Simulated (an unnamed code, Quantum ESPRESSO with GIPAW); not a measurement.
## SiS2: relaxing the structure ahead of an NMR calculation

Shieldings are sensitive to bond lengths. How much do they change when the atoms of SiS2 are relaxed?

Main program and level: Quantum ESPRESSO with GIPAW 8.0dev (patched build); DFT, PBEsol, plane-wave PAW (pslibrary 1.0.0 recipes), relaxation.

## Step 1: The starting structure

Symmetry: Ibam, No. 72, orthorhombic system. Conventional cell: a = 5.564 Å, b = 9.545 Å, c = 5.552 Å, α = 90.00°, β = 90.00°, γ = 90.00°. Nearest to S lie 2 Si at 2.13 Å. Si has 4 S at 2.13 Å nearest. Farther neighbours and most contacts between anions are not listed.

## Step 2: Relaxation

The atoms that the input leaves free are moved downhill until their forces fall under the threshold; the cell stays fixed.

relax.in reads:

```
&control
  calculation = 'relax'
  prefix = 'x'
  outdir = './tmp/'
  pseudo_dir = './'
  nstep = 50
  forc_conv_thr = 6.0d-04
  etot_conv_thr = 1.0d-05
/
&system
  ibrav = 0
  nat = 6
  ntyp = 2
  ecutwfc = 50
  ecutrho = 330
  nbnd = 16
/
&electrons
  conv_thr = 1.0d-08
  mixing_beta = 0.7
  electron_maxstep = 100
/
&ions
/
ATOMIC_SPECIES
  S 32.060 S.pbesol-n-kjpaw_psl.1.0.0-gipaw.UPF
  Si 28.085 Si.pbesol-n-kjpaw_psl.1.0.0-gipaw.UPF
CELL_PARAMETERS angstrom
  -2.78200000 4.77250000 2.77600000
  2.78200000 -4.77250000 2.77600000
  2.78200000 4.77250000 -2.77600000
ATOMIC_POSITIONS crystal
  S 0.38180000 0.70880000 0.09060000
  S 0.61820000 0.29120000 0.90940000
  S 0.88180000 0.79120000 0.67300000
  S 0.11820000 0.20880000 0.32700000
  Si 0.25000000 0.25000000 0.00000000
  Si 0.75000000 0.75000000 0.00000000
K_POINTS automatic
  5 5 5 0 0 0
```

Started as:

```
> mpirun -np 4 pw.x -nk 4 -in relax.in > relax.out
```

Output:

```text
using ibrav=0 with symmetry is DISCOURAGED, use correct ibrav instead

     bravais-lattice index     =            0
     lattice parameter (alat)  =      11.6831  a.u.
     unit-cell volume          =     994.8993 (a.u.)^3
     number of atoms/cell      =            6
     number of atomic types    =            2
     number of electrons       =        32.00
     number of Kohn-Sham states=           16
     kinetic-energy cutoff     =      50.0000  Ry
     charge density cutoff     =     330.0000  Ry
     scf convergence threshold =      1.0E-08
     mixing beta               =       0.7000
     number of iterations used =            8  plain     mixing
     energy convergence thresh.=      1.0E-05
     force convergence thresh. =      6.0E-04
     Exchange-correlation= SLA-PW-PSX-PSC
                           (   1   4  10   8   0   0   0)
     nstep                     =           50

     celldm(1)=  11.683102  celldm(2)=   0.000000  celldm(3)=   0.000000
     celldm(4)=   0.000000  celldm(5)=   0.000000  celldm(6)=   0.000000

     crystal axes: (cart. coord. in units of alat)
               a(1) = (  -0.449985   0.771946   0.449014 )
               a(2) = (   0.449985  -0.771946   0.449014 )
               a(3) = (   0.449985   0.771946  -0.449014 )

     reciprocal axes: (cart. coord. in units 2 pi/alat)
               b(1) = (  0.000000  0.647714  1.113550 )
               b(2) = (  1.111149  0.000000  1.113550 )
               b(3) = (  1.111149  0.647714  0.000000 )

     PseudoPot. # 1 for S  read from file:
     ./S.pbesol-n-kjpaw_psl.1.0.0-gipaw.UPF

     PseudoPot. # 2 for Si read from file:
     ./Si.pbesol-n-kjpaw_psl.1.0.0-gipaw.UPF

     atomic species   valence    mass     pseudopotential
     S                 6.00    32.06000     S ( 1.00)
     Si                4.00    28.08500     Si( 1.00)

      8 Sym. Ops., with inversion, found ( 4 have fractional translation)

   Cartesian axes

     site n.     atom                  positions (alat units)
         1        S      tau(   1) = (   0.1879136  -0.1824879   0.4490143  )
         2        S      tau(   2) = (   0.2620711   0.9544334   0.0000000  )
         3        S      tau(   3) = (   0.2620711   0.5894576   0.4490143  )
         4        S      tau(   4) = (   0.1879136   0.1824879   0.0000000  )
         5        Si     tau(   5) = (   0.0000000   0.0000000   0.2245071  )
         6        Si     tau(   6) = (  -0.0000000  -0.0000000   0.6735214  )

     number of k points=    27
                       cart. coord. in units 2pi/alat
        k(    1) = (   0.0000000   0.0000000   0.0000000), wk =   0.0160000
        k(    2) = (   0.2222297   0.1295428  -0.0000000), wk =   0.0640000
        k(    3) = (   0.4444595   0.2590856  -0.0000000), wk =   0.0640000
        k(    4) = (   0.2222297   0.0000000   0.2227101), wk =   0.0640000
        k(    5) = (   0.4444595   0.1295428   0.2227101), wk =   0.1280000
        k(    6) = (   0.6666892   0.2590856   0.2227101), wk =   0.1280000
        k(    7) = (  -0.2222297  -0.2590856   0.2227101), wk =   0.1280000
        k(    8) = (   0.0000000  -0.1295428   0.2227101), wk =   0.0640000
        k(    9) = (   0.4444595   0.0000000   0.4454201), wk =   0.0640000
        k(   10) = (   0.6666892   0.1295428   0.4454201), wk =   0.1280000
[...]
k(   23) = (  -0.6666892  -0.1295428   0.0000000), wk =   0.0640000
        k(   24) = (  -0.4444595   0.0000000   0.0000000), wk =   0.0320000
        k(   25) = (  -0.0000000   0.0000000   0.8908402), wk =   0.0320000
        k(   26) = (   0.0000000   0.5181713  -0.0000000), wk =   0.0320000
        k(   27) = (  -0.8889189  -0.0000000  -0.0000000), wk =   0.0320000

     Dense  grid:   100789 G-vectors     FFT dimensions: (  72,  72,  72)

     Smooth grid:    47573 G-vectors     FFT dimensions: (  54,  54,  54)

     Initial potential from superposition of free atoms

     starting charge      31.9988, renormalised to      32.0000
     Starting wfcs are   24 randomized atomic wfcs

     Self-consistent Calculation

     iteration #  1     ecut=    50.00 Ry     beta= 0.70
     Davidson diagonalization with overlap
     ethr =  1.00E-02,  avg # of iterations =  2.0

     Threshold (ethr) on eigenvalues was too large:
     Diagonalizing with lowered threshold

     Davidson diagonalization with overlap
     ethr =  6.47E-04,  avg # of iterations =  3.0

     total energy              =    -351.48744211 Ry
     estimated scf accuracy    <       0.21126871 Ry

     iteration #  2     ecut=    50.00 Ry     beta= 0.70
     Davidson diagonalization with overlap
     ethr =  6.60E-04,  avg # of iterations =  2.0

     total energy              =    -351.53160915 Ry
     estimated scf accuracy    <       0.01973879 Ry

     iteration #  3     ecut=    50.00 Ry     beta= 0.70
     Davidson diagonalization with overlap
     ethr =  6.17E-05,  avg # of iterations =  2.0

     total energy              =    -351.53449570 Ry
     estimated scf accuracy    <       0.00093074 Ry

     iteration #  4     ecut=    50.00 Ry     beta= 0.70
     Davidson diagonalization with overlap
     ethr =  2.91E-06,  avg # of iterations =  3.0

     total energy              =    -351.53480078 Ry
     estimated scf accuracy    <       0.00009163 Ry

[...]
ewald contribution        =     -78.56379435 Ry
     one-center paw contrib.   =    -248.64549174 Ry

     convergence has been achieved in   5 iterations

     Forces acting on atoms (cartesian axes, Ry/au):

     atom    1 type  1   force =     0.00285851   -0.00294841    0.00000000
     atom    2 type  1   force =    -0.00285851    0.00294841    0.00000000
     atom    3 type  1   force =    -0.00285851   -0.00294841    0.00000000
     atom    4 type  1   force =     0.00285851    0.00294841    0.00000000
[...]
Total force =     0.008213     Total SCF correction =     0.000149
     Energy error            =      1.7E-04 Ry
     Gradient error          =      2.9E-03 Ry/Bohr

     number of scf cycles    =   2
     number of bfgs steps    =   1

     energy             old  =    -351.5348243108 Ry
     energy             new  =    -351.5349896398 Ry

     CASE: energy            _new < energy            _old

     new trust radius        =       0.0080108216 bohr
     new conv_thr            =       0.0000000005 Ry

ATOMIC_POSITIONS (crystal)
S                0.3811946228        0.7098183371        0.0910129599
S                0.6188053772        0.2901816629        0.9089870401
S                0.8811946228        0.7901816629        0.6713762857
S                0.1188053772        0.2098183371        0.3286237143
[...]
XML data file
     NEW-OLD atomic charge density approx. for the potential

     Self-consistent Calculation

[...]
Threshold (ethr) on eigenvalues was too large:
     Diagonalizing with lowered threshold

[...]
End of self-consistent calculation
     [one-electron energies left out]

!    total energy              =    -351.53506544 Ry
     total all-electron energy =     -4346.854837 Ry
[...]
The total energy is the sum of the following terms:
     one-electron contribution =     -11.72870375 Ry
     hartree contribution      =      19.97175504 Ry
     xc contribution           =     -32.44231461 Ry
     ewald contribution        =     -78.69241247 Ry
     one-center paw contrib.   =    -248.64338965 Ry

     convergence has been achieved in   8 iterations

     Forces acting on atoms (cartesian axes, Ry/au):

[...]
Total force =     0.001319     Total SCF correction =     0.000012
     Energy error            =      7.6E-05 Ry
     Gradient error          =      5.3E-04 Ry/Bohr

     number of scf cycles    =   3
     number of bfgs steps    =   2

     energy             old  =    -351.5349896398 Ry
     energy             new  =    -351.5350654408 Ry

     CASE: energy            _new < energy            _old

     new trust radius        =       0.0015221801 bohr
     new conv_thr            =            1.0E-10 Ry

ATOMIC_POSITIONS (crystal)
[...]
XML data file
     NEW-OLD atomic charge density approx. for the potential

     Self-consistent Calculation

[...]
Threshold (ethr) on eigenvalues was too large:
     Diagonalizing with lowered threshold

[...]
total energy              =    -351.53506739 Ry
[...]
iteration #  3     ecut=    50.00 Ry     beta= 0.70
     Davidson diagonalization with overlap
     ethr =  1.09E-09,  avg # of iterations =  2.0

     total energy              =    -351.53506745 Ry
     estimated scf accuracy    <          6.4E-09 Ry

     iteration #  4     ecut=    50.00 Ry     beta= 0.70
     Davidson diagonalization with overlap
     ethr =  2.01E-11,  avg # of iterations =  6.1

     total energy              =    -351.53506745 Ry
     estimated scf accuracy    <       0.00000002 Ry

     iteration #  5     ecut=    50.00 Ry     beta= 0.70
     Davidson diagonalization with overlap
     ethr =  2.01E-11,  avg # of iterations =  3.0

     total energy              =    -351.53506746 Ry
     estimated scf accuracy    <          1.4E-09 Ry

     iteration #  6     ecut=    50.00 Ry     beta= 0.70
     Davidson diagonalization with overlap
     ethr =  4.25E-12,  avg # of iterations =  2.0

     total energy              =    -351.53506745 Ry
     estimated scf accuracy    <          1.5E-09 Ry

     iteration #  7     ecut=    50.00 Ry     beta= 0.70
     Davidson diagonalization with overlap
     ethr =  4.25E-12,  avg # of iterations =  2.0

     End of self-consistent calculation
     [one-electron energies left out]

!    total energy              =    -351.53506745 Ry
     total all-electron energy =     -4346.854839 Ry
     estimated scf accuracy    <          1.4E-11 Ry

     The total energy is the sum of the following terms:
     one-electron contribution =     -11.68680122 Ry
     hartree contribution      =      19.95117227 Ry
     xc contribution           =     -32.43992152 Ry
     ewald contribution        =     -78.71652564 Ry
     one-center paw contrib.   =    -248.64299135 Ry

     convergence has been achieved in   7 iterations

     Forces acting on atoms (cartesian axes, Ry/au):

[...]
atom    2 type  1   force =     0.00007779    0.00007172    0.00000000
     atom    3 type  1   force =     0.00007779   -0.00007172   -0.00000000
     atom    4 type  1   force =    -0.00007779    0.00007172   -0.00000000
     atom    5 type  2   force =     0.00000000    0.00000000    0.00000000
     atom    6 type  2   force =     0.00000000    0.00000000    0.00000000

     Total force =     0.000212     Total SCF correction =     0.000009
     Energy error            =      2.0E-06 Ry
     Gradient error          =      7.8E-05 Ry/Bohr

     bfgs converged in   4 scf cycles and   3 bfgs steps
     (criteria: energy <  1.0E-05 Ry, force <  6.0E-04 Ry/Bohr)

     End of BFGS Geometry Optimization

     Final energy             =    -351.5350674547 Ry

     File ./tmp/x.bfgs deleted, as requested
Begin final coordinates

ATOMIC_POSITIONS (crystal)
[...]
S                0.6188700584        0.2900886773        0.9089587357
S                0.8811299416        0.7900886773        0.6712186189
S                0.1188700584        0.2099113227        0.3287813811
Si               0.2500000000        0.2500000000       -0.0000000000
Si               0.7500000000        0.7500000000       -0.0000000000
End final coordinates

     XML data file, charge density, pseudopotentials, collected wavefunctions

   JOB DONE.
```

Wall time 1.9 min (4 MPI ranks of Arm Neoverse V1, shared host); peak memory 0.8 GiB.

The steps of the relaxation:

```
step  energy less that of the first step (eV)  largest force (eV/Å)
   1                                   0.0000                0.1872
   2                                  -0.0022                0.1056
   3                                  -0.0033                0.0170
   4                                  -0.0033                0.0027
```

Final coordinates:

```
S Si
1.0
    -2.78200    4.77250    2.77600
     2.78200   -4.77250    2.77600
     2.78200    4.77250   -2.77600
S Si
4 2
Cartesian
  1.1679 -1.1346 2.7760
  1.6141 5.9071 0.0000
  1.6141 3.6379 2.7760
  1.1679 1.1346 0.0000
  0.0000 0.0000 1.3880
  0.0000 0.0000 4.1640
```

The relaxation ends 0.6 meV an atom lower, with a largest force of 0.0027 eV/Å.

## Step 3: Shieldings on the relaxed structure

The current that a uniform magnetic field induces gives the shielding at each nucleus.

pw.x and gipaw.x (a patched development version of Quantum ESPRESSO), PBEsol, 55 Ry, mesh 6×6×6.

nmr.in reads:

```
&inputgipaw
  job = 'nmr'
  prefix = 'x'
  tmp_dir = './tmp/'
  restart_mode = 'from_scratch'
  verbosity = 'low'
  q_gipaw = 0.01
  spline_ps = .true.
  conv_threshold = 1.0d-11
  use_nmr_macroscopic_shape = .false.
  pawproj(1) = .true.
  pawproj(2) = .true.
/
```

Started as:

```
> mpirun -np 4 gipaw.x -in nmr.in > nmr.out
```

Output:

```text
[banner, memory and clock lines left out]
[a note of our patched build left out]

     Parallelizing q-star over 1 images

     IMPORTANT: XC functional enforced from input :
     Exchange-correlation= PBESOL
                           (   1   4  10   8   0   0   0)
     Any further DFT definition will be discarded
     Please, verify this is what you really want

[...]
alpha_pv=     29.2486 eV

     spline_ps is .false., expect some extrapolation errors

     q-space interpolation up to    66.00 Rydberg

     GIPAW job: nmr
     NMR macroscopic correction: no
[...]
Computing the magnetic susceptibility     isolve=0    ethr=  0.1000E-10
     Starting from scratch
     k-point #    1 of    46      pool #  1    cpu time:       1.3
[...]
End of magnetic susceptibility calculation

     f-sum rule (1st term):
           -34.2259         -0.0000         -0.0000
             0.0000        -34.2251          0.0000
             0.0000          0.0000        -34.2903

     f-sum rule (2nd term):
[...]
Atom  4  S   pos: (  0.188914  0.183522  0.000000)  para_lq sigma:         126.28
[...]
Atom  5  Si  pos: (  0.000000  0.000000  0.224507)  para_lq sigma:          24.92
[...]
Atom  6  Si  pos: ( -0.000000 -0.000000  0.673521)  para_lq sigma:          24.92
[...]
Total NMR chemical shifts in ppm: ---------------------------------------
     (adopting the Simpson convention for anisotropy and asymmetry)-----------

     Atom  1  S   pos: (  0.188914 -0.183522  0.449014)  Total sigma:         368.89
[...]
S       1    anisotropy:   -232.10    eta:    0.8319
[...]
Atom  2  S   pos: (  0.261071  0.955468  0.000000)  Total sigma:         368.89
[...]
Atom  3  S   pos: (  0.261071  0.588423  0.449014)  Total sigma:         368.89
[...]
Atom  4  S   pos: (  0.188914  0.183522  0.000000)  Total sigma:         368.89
[...]
Atom  5  Si  pos: (  0.000000  0.000000  0.224507)  Total sigma:         329.43
[...]
Si      5    anisotropy:   -141.04    eta:    0.1392
[...]
Atom  6  Si  pos: ( -0.000000 -0.000000  0.673521)  Total sigma:         329.43
[...]
```

Elapsed: 14 min, on 4 MPI ranks; peak memory 0.49 GiB; 57 min of CPU time.

Before and after:

```
site  atom no.  mean bond before (Å)  after (Å)  σ_iso before (ppm)  after (ppm)
   S         1                 2.133      2.140               375.3        368.9
  Si         5                 2.133      2.140               331.4        329.4
```

## Step 4: Outcome

```json
{
  "σ_iso of S": "368.9 ppm",
  "σ_iso of Si": "329.4 ppm"
}
```

**Reading.** The largest change of shielding is -6.4 ppm, on S. The largest move of an atom is 0.009 Å in the cell's frame. This build of gipaw.x prints that it is not audited and that its numbers are no references by themselves. The session's other runs are not shown; 0 of its 12 runs failed.

[Banner, clock, file and message-heading lines were taken out of the pw.x and gipaw.x logs.]

[Logs are printed without paths, hosts, clocks, repeated set-up lines and the standing remarks that a program may print on its own settings, such as how far it seeks lower states.]

[Hosts, paths, dates, database ids (printed as entryN), source tags and the programs' standing remarks are cut or masked in the printed files.]
